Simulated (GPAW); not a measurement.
# Near-edge structure at the Si K edge of Si on a C site in Ta2C

What would an atomic-resolution core-loss or X-ray measurement see at and around this defect? System: Si on a C site in Ta2C.

Calculated with GPAW 26.7.0; X-ray absorption from dipole matrix elements to empty bands, plane-wave PAW LDA, without spin-orbit coupling.

**1. The structure**

The cell holds 24 atoms: 16 Ta, 1 Si and 7 C. Cell: a = 7.308 Å, b = 7.308 Å, c = 7.941 Å, α = 114.9°, β = 114.9°, γ = 94.8°. It derives from Ta2C. Si on a C site, neutral, in a 24-site supercell of Ta2C.

**2. Relaxation**

The cell was built by hand, so its atoms are relaxed first: near-edge features follow bond lengths closely.

Contents of relax.py:

```python
import numpy as np
from ase import Atoms
from ase.parallel import parprint, paropen
from gpaw import GPAW, PW, FermiDirac, Mixer, MixerDif, setup_paths
from ase.optimize import BFGS

atoms = Atoms('Ta16SiC7',
    cell=[[-4.65885, 2.6897883, 4.9464],
     [4.65885, -2.6897883, 4.9464],
     [3.1059, 5.3795766, -4.9464]],
    scaled_positions=[[0.4156617, 0.5823283, 0.25],
     [0.9156617, 0.0823283, 0.25],
     [0.2906617, 0.9573283, 0.5],
     [0.7906617, 0.4573283, 0.5],
     [0.6656617, 0.8323283, 0.75],
     [0.1656617, 0.3323283, 0.75],
     [0.0406617, 0.7073283, 0],
     [0.5406617, 0.2073283, 0],
     [0.3343383, 0.1676717, 0.25],
     [0.8343383, 0.6676717, 0.25],
     [0.2093383, 0.5426717, 0.5],
     [0.7093383, 0.0426717, 0.5],
     [0.5843383, 0.4176717, 0.75],
     [0.0843383, 0.9176717, 0.75],
     [0.9593383, 0.2926717, 0],
     [0.4593383, 0.7926717, 0],
     [0, 0, 0],
     [0.5, 0.5, 0],
     [0.875, 0.375, 0.25],
     [0.375, 0.875, 0.25],
     [0.25, 0.25, 0.5],
     [0.75, 0.75, 0.5],
     [0.625, 0.125, 0.75],
     [0.125, 0.625, 0.75]],
    pbc=True)
atoms.calc = GPAW(legacy_gpaw=True, mode=PW(400, force_complex_dtype=True), xc='LDA', setups={},
    kpts={'size': (3, 3, 3), 'gamma': True}, occupations=FermiDirac(0.08),
    charge=0, mixer=Mixer(0.1, 5, 50), maxiter=150,
    convergence={'density': 0.0001, 'eigenstates': 1e-6}, txt='relax.txt')
steps = []
opt = BFGS(atoms, logfile='-')
opt.attach(lambda: steps.append([atoms.get_potential_energy(), float(np.linalg.norm(atoms.get_forces(), axis=1).max())]))
done = opt.run(fmax=0.06, steps=35)
out = dict(done=bool(done), steps=steps, frac=atoms.get_scaled_positions().tolist())
import json
with paropen('out.json', 'w') as f:
    json.dump(out, f)
```

Started as:

```
OMP_NUM_THREADS=1 mpirun -n 4 gpaw python relax.py
```

Numbers of over 12 decimals in the logs are rounded to 6 here.

Output:

```text
Input parameters:
  convergence: {density: 0.0001,
                eigenstates: 1e-06}
  kpts: {gamma: True,
         size: (3, 3, 3)}
  maxiter: 150
  mixer: {backend: pulay,
          beta: 0.1,
          method: separate,
          nmaxold: 5,
          weight: 50}
  mode: {ecut: 400.0,
         force_complex_dtype: True,
         name: pw}
  occupations: {fixmagmom: False,
                name: fermi-dirac,
[...]
Forces in eV/Ang:
[...]
22 C     0.01250   -0.00984   -0.01419
 23 C    -0.01477    0.00591    0.01419
Step     Time          Energy          fmax
BFGS:    0 01:27:22     -260.836311        5.106498
BFGS:    1 01:28:14     -262.515390        2.627680
BFGS:    2 01:29:06     -263.199096        0.454461
BFGS:    3 01:29:46     -263.236141        0.367144
[...]
BFGS:    7 01:32:04     -263.271048        0.061493
BFGS:    8 01:32:31     -263.271767        0.037452
[key lines of the parts left out:]
Converged after 6 iterations.
Dipole moment: (0.000000, 0.000000, -0.000000) |e|*Ang
Free energy:   -263.271767
Fermi level: 12.23279
```

Elapsed: 6.7 min, on 4 MPI ranks of Intel Xeon 6975P-C (Granite Rapids), shared host; peak memory 0.55 GiB; 27 min of CPU time.

In 8 steps the energy fell by 2430 meV (energies extrapolated to zero smearing) and the largest force to 0.037 eV/Å. Atom 2 (Ta; the text counts from 1, the script from 0) is among those that moved most, by 0.17 Å.

**3. Ground state of the crystal**

The ground state comes first: it tells whether the system has a gap, which decides how the excited electron is treated.

Contents of scf.py:

```python
import numpy as np
from ase import Atoms
from ase.parallel import parprint, paropen
from gpaw import GPAW, PW, FermiDirac, Mixer, MixerDif, setup_paths
from gpaw.test import gen
setup_paths.insert(0, '.')
gen('Si', name='nch1s', xcname='LDA', corehole=(1, 0, 0), write_xml=True)
from gpaw.mpi import world
world.barrier()

atoms = Atoms('Ta16SiC7',
    cell=[[-4.65885, 2.6897883, 4.9464],
     [4.65885, -2.6897883, 4.9464],
     [3.1059, 5.3795766, -4.9464]],
    scaled_positions=[[0.4185817, 0.5813752, 0.2480095],
     [0.9078389, 0.0897283, 0.2692893],
     [0.2884162, 0.9584887, 0.4947699],
     [0.7936463, 0.4637185, 0.5052302],
     [0.6385496, 0.8204392, 0.730711],
     [0.1705722, 0.3333657, 0.7519904],
     [0.0454703, 0.6875451, 0],
     [0.5425328, 0.2084513, 1],
     [0.3614504, 0.1795608, 0.269289],
     [0.8294278, 0.6666343, 0.2480096],
     [0.2063537, 0.5362815, 0.4947698],
     [0.7115838, 0.0415113, 0.5052301],
     [0.5814183, 0.4186248, 0.7519905],
     [0.0921611, 0.9102717, 0.7307107],
     [0.9545297, 0.3124549, 1],
     [0.4574672, 0.7915487, 0],
     [0, 0, 0],
     [0.5, 0.5, 1],
     [0.8731989, 0.3765747, 0.2511318],
     [0.3779328, 0.874557, 0.2511318],
     [0.2505008, 0.2505008, 0.5010008],
     [0.7494992, 0.7494992, 0.4989992],
     [0.6220672, 0.125443, 0.7488682],
     [0.1268011, 0.6234253, 0.7488682]],
    pbc=True)
atoms.calc = calc = GPAW(legacy_gpaw=True, mode=PW(400, force_complex_dtype=True), xc='LDA', setups={16: 'nch1s'},
    kpts={'size': (3, 3, 3), 'gamma': True}, occupations=FermiDirac(0.05),
    charge=0, mixer=Mixer(0.1, 5, 50), maxiter=150,
    convergence={'density': 0.0001, 'eigenstates': 1e-6}, txt='scf.txt')
energy = atoms.get_potential_energy() + calc.get_reference_energy()
ef = calc.get_fermi_level()
out = dict(energy=energy, fermi=ef, forces=atoms.get_forces().tolist())
parprint(f'all-electron energy {energy:.4f} eV, Fermi level {ef:.4f} eV')
ev = np.array([[calc.get_eigenvalues(k, s) for k in range(len(calc.get_ibz_k_points()))] for s in range(calc.get_number_of_spins())])
out['homo'], out['lumo'], out['counts'] = ev[ev < ef].max(), ev[ev > ef].min(), sorted(set((ev < ef).sum((0, 2)).tolist()))
out['filled'] = (ev[:, 0] < ef).sum(1).tolist()
import json
with paropen('out.json', 'w') as f:
    json.dump(out, f)
```

Started as:

```
OMP_NUM_THREADS=1 mpirun -n 4 gpaw python scf.py
```

Output:

```text
Input parameters:
  convergence: {density: 0.0001,
                eigenstates: 1e-06}
  kpts: {gamma: True,
         size: (3, 3, 3)}
  maxiter: 150
  mixer: {backend: pulay,
          beta: 0.1,
          method: separate,
          nmaxold: 5,
          weight: 50}
  mode: {ecut: 400.0,
         force_complex_dtype: True,
         name: pw}
  occupations: {fixmagmom: False,
                name: fermi-dirac,
                width: 0.05}
  setups: {16: nch1s}

Initialize ...

[... PAW data sets ...]

Reference energy: -6797747.444263  # eV

Spin-paired calculation

[... convergence settings ...]
Symmetries present (total): 2
  [... symmetry matrices ...]

27 k-points: 3 x 3 x 3 Monkhorst-Pack grid
14 k-points in the irreducible part of the Brillouin zone
       k-points in crystal coordinates                weights
   0:     0.00000000    0.00000000    0.00000000          1/27
   1:     0.00000000    0.00000000    0.33333333          2/27
   2:     0.00000000    0.33333333   -0.33333333          2/27
   3:     0.00000000    0.33333333    0.00000000          2/27
   4:     0.00000000    0.33333333    0.33333333          2/27
   5:     0.33333333   -0.33333333   -0.33333333          2/27
   6:     0.33333333   -0.33333333    0.00000000          2/27
   7:     0.33333333   -0.33333333    0.33333333          2/27
   8:     0.33333333    0.00000000   -0.33333333          2/27
   9:     0.33333333    0.00000000    0.00000000          2/27
          ...
  13:     0.33333333    0.33333333    0.33333333          2/27

Wave functions: Plane wave expansion
  Cutoff energy: 400.000 eV
  Number of coefficients (min, max): 5981, 6028
  Pulay-stress correction: 0.000000 eV/Ang^3 (de/decut=0.000000)
  Using FFTW library
  Wavefunction extrapolation:
    Improved wavefunction reuse through dual PAW basis

Occupation numbers: Fermi-Dirac:
  width: 0.0500  # eV

Eigensolver
   Davidson(niter=2)

Densities:
  Coarse grid: 35*35*40 grid
  Fine grid: 70*70*80 grid
  Total Charge: 0.000000

Density mixing:
  Method: separate
  Backend: pulay
  Linear mixing parameter: 0.1
  old densities: 5
  Width of damping distribution: 1.1
  Damping of long wavelength oscillations: 50

[... Hamiltonian set-up ...]
Number of atoms: 24
Number of atomic orbitals: 240
Number of bands in calculation: 148
Number of valence electrons: 240
Bands to converge: occupied

... initialized

Initializing position-dependent things.

Density initialized from atomic densities
Creating initial wave functions:
  148 bands from LCAO basis set

                 Ta
             C       C
           Ta     TTa    Ta
                    Ta C
               Ta   TaTa   Ta
                   C  Ta  C
                 Ta    TTa     Ta
                     C       C
                         Ta
                Si

Atomic positions and initial magnetic moments

Positions:
   0 Ta     1.528723    0.896306    3.719433    ( 0.0000,  0.0000,  0.0000)
   1 Ta    -2.975069    3.649207    3.602354    ( 0.0000,  0.0000,  0.0000)
   2 Ta     4.658473    0.859299    3.720361    ( 0.0000,  0.0000,  0.0000)
   3 Ta     0.032110    3.605360    3.720359    ( 0.0000,  0.0000,  0.0000)
   4 Ta     3.116912    3.441671    3.602353    ( 0.0000,  0.0000,  0.0000)
   5 Ta     3.094037    3.607510   -1.226967    ( 0.0000,  0.0000,  0.0000)
   6 Ta     2.991330   -1.727045    3.625787    ( 0.0000,  0.0000,  0.0000)
[...]
21 C      1.549842    2.684404    4.946396    ( 0.0000,  0.0000,  0.0000)
  22 C      0.012212    5.364408   -0.006717    ( 0.0000,  0.0000,  0.0000)
  23 C      4.639607    2.692780    0.006718    ( 0.0000,  0.0000,  0.0000)

Unit cell:
           periodic     x           y           z      points  spacing
  1. axis:    yes   -4.658850    2.689788    4.946400    35     0.1795
  2. axis:    yes    4.658850   -2.689788    4.946400    35     0.1795
  3. axis:    yes    3.105900    5.379577   -4.946400    40     0.1553

  Lengths:   7.307990   7.307990   7.940613
  Angles:  114.937232 114.937232  94.804320

Effective grid spacing dv^(1/3) = 0.1890

iter:   1  -279.167972
iter:   2  -270.518855   -0.73  -1.09
iter:   3  -263.494043   +0.02  -1.18
iter:   4  -263.440271   -1.29  -1.52
iter:   5  -264.060939   -1.26  -1.57
iter:   6  -266.149814   -0.24  -1.63
iter:   7  -265.211373   -1.53  -1.72
iter:   8  -263.228279   -0.62  -1.76
iter:   9  -263.211700   -2.26  -2.46
iter:  10  -263.214212c  -2.96  -2.83
iter:  11  -263.214527c  -3.34  -2.87
iter:  12  -263.210543c  -2.97  -2.93
iter:  13  -263.211741c  -3.16  -3.21
iter:  14  -263.207960c  -4.01  -3.10
iter:  15  -263.208073c  -4.34  -3.85
iter:  16  -263.207978c  -6.05c -3.81
iter:  17  -263.207976c  -6.34c -4.10c

Converged after 17 iterations.

Dipole moment: (-0.000000, 0.000000, 0.000000) |e|*Ang

Energy contributions relative to reference atoms: (reference = -6797747.444263)

Kinetic:       +275.240787
Potential:     -278.820251
External:        +0.000000
XC:            -255.190298
Entropy (-ST):   -0.047505
Local:           -4.414462
SIC:             +0.000000
--------------------------
Free energy:   -263.231729
Extrapolated:  -263.207976

Showing only first 2 kpts
 Kpt  Band  Eigenvalues  Occupancy
  0   118     12.14913    1.58041
  0   119     12.54478    0.00275
  0   120     12.54730    0.00262
  0   121     12.64358    0.00038

  1   118     11.72503    1.99989
  1   119     12.30508    0.28546
  1   120     12.71339    0.00009
  1   121     12.75113    0.00004

Fermi level: 12.21544

No gap
No difference between direct/indirect transitions

Forces in eV/Ang:
  0 Ta    0.01213    0.02417   -0.00050
  1 Ta    0.00456   -0.03100   -0.00028
  2 Ta   -0.00114    0.00965   -0.02303
  3 Ta   -0.00892   -0.00384   -0.02302
  4 Ta    0.02912    0.01155   -0.00028
  5 Ta   -0.01487   -0.02259   -0.00048
  6 Ta   -0.00779    0.00450    0.00063
[...]
21 C     0.01668    0.02890   -0.00001
 22 C     0.01307   -0.00739   -0.00588
 23 C    -0.01294    0.00763    0.00590
Scalar-relativistic atomic LDA calculation for Si (Silicon, Z=14)
Core hole in 1s state (1s occupation: 2.0)
450 radial gridpoints.
|------------------------------------------------|
|------------------------------------------------|
[... the atom generator's iteration count ...]

Energy contributions:
-------------------------
Kinetic:     +289.200818
XC:           -19.595459
Potential:   -558.407745
-------------------------
Total:       -288.802385

state      eigenvalue         ekin         rmax
-----------------------------------------------
1s^2.0 :   -65.348349    92.179850        0.073
2s^2.0 :    -5.098251    13.047377        0.456
2p^6.0 :    -3.513548    12.237934        0.387
3s^2.0 :    -0.399754     1.628943        1.773
3p^2.0 :    -0.152955     1.030438        2.146
-----------------------------------------------
(units: Bohr and Hartree)

Generating PAW setup
Kinetic energy of the core from tauc = 284.492433
Cutoffs:
rc(s)=2.000
rc(p)=2.000
rc(d)=2.000
rc(vbar)=1.800
rc(comp)=2.000
rc(nct)=2.000

Kinetic energy of the core states: 283.882055
Charge: 0.0
Core electrons: 10.0
Valence electrons: 4.0
Pseudo-core charge: 0.185992
Shape function alpha=2.500
Pseudo-electron charge 4.425116
state    eigenvalue         norm
--------------------------------
3s(2) :    -0.399754     1.114161
*s    :     0.600246
3p(2) :    -0.152955     1.005401
*p    :     0.847045
*d    :     0.000000
--------------------------------

Diagonalizing with gridspacing h=0.050

state   all-electron     PAW
-------------------------------
3s:      -0.399754    -0.399911
3p:      -0.152955    -0.153089
*d:                    0.032715
*f:                    0.069217
-------------------------------
all-electron energy -6798010.6522 eV, Fermi level 12.2154 eV
```

It took 98 s on 4 MPI ranks; peak memory 0.51 GiB.

The mesh shows no gap, so the system is treated as a metal and the core electron is put at the Fermi level (neutral cell).

**4. Cell without a hole, the energy reference**

The photon energy needs a difference of total energies, so the cell and mesh of the coming hole run are first run without a hole.

scf.py: that of step 3 with these lines changed.

```diff
@@ -21,3 +21,3 @@
      [0.0454703, 0.6875451, 0],
-     [0.5425328, 0.2084513, 1],
+     [0.5425328, 0.2084513, 0],
      [0.3614504, 0.1795608, 0.269289],
@@ -28,6 +28,6 @@
      [0.0921611, 0.9102717, 0.7307107],
-     [0.9545297, 0.3124549, 1],
+     [0.9545297, 0.3124549, 0],
      [0.4574672, 0.7915487, 0],
      [0, 0, 0],
-     [0.5, 0.5, 1],
+     [0.5, 0.5, 0],
      [0.8731989, 0.3765747, 0.2511318],
@@ -40,3 +40,3 @@
 atoms.calc = calc = GPAW(legacy_gpaw=True, mode=PW(400, force_complex_dtype=True), xc='LDA', setups={16: 'nch1s'},
-    kpts={'size': (3, 3, 3), 'gamma': True}, occupations=FermiDirac(0.05),
+    kpts={'size': (3, 3, 3), 'gamma': True}, occupations=FermiDirac(0.1),
     charge=0, mixer=Mixer(0.1, 5, 50), maxiter=150,
```

Output:

```text
Input parameters:
  convergence: {density: 0.0001,
                eigenstates: 1e-06}
  kpts: {gamma: True,
         size: (3, 3, 3)}
  maxiter: 150
  mixer: {backend: pulay,
          beta: 0.1,
          method: separate,
          nmaxold: 5,
          weight: 50}
  mode: {ecut: 400.0,
         force_complex_dtype: True,
         name: pw}
  occupations: {fixmagmom: False,
                name: fermi-dirac,
[...]
3s(2) :    -0.399754     1.114161
*s    :     0.600246
3p(2) :    -0.152955     1.005401
*p    :     0.847045
*d    :     0.000000
--------------------------------

Diagonalizing with gridspacing h=0.050

state   all-electron     PAW
-------------------------------
3s:      -0.399754    -0.399911
3p:      -0.152955    -0.153089
*d:                    0.032715
*f:                    0.069217
-------------------------------
all-electron energy -6798010.6392 eV, Fermi level 12.2409 eV
[key lines of the parts left out:]
Converged after 17 iterations.
Dipole moment: (0.000000, 0.000000, -0.000000) |e|*Ang
Free energy:   -263.312692
Fermi level: 12.24088
```

Wall time 98 s (4 MPI ranks); peak memory 0.51 GiB; 6.5 min of CPU time.

Reference energy: -6798010.639 eV with the cores included.

(Part 1 of 3 ends here.)

[Banner, clock and machine lines of the logs are left out without a mark of their own.]

[Logs are printed without paths, hosts, clocks, repeated set-up lines and the standing remarks that a program may print on its own settings, such as how far it seeks lower states.]

[Hosts, paths, dates, database ids (printed as entryN), source tags and the programs' standing remarks are cut or masked in the printed files.]

[Lists of maxima count a maximum above −3 eV only where it reaches 4 % of the highest in the window and stands out from its surroundings by 2 % of it (1.5 % where it reaches 55 %); shoulders and weaker maxima are passed over, and of the rest the first, up to two pre-edge ones and the few strongest are named.]
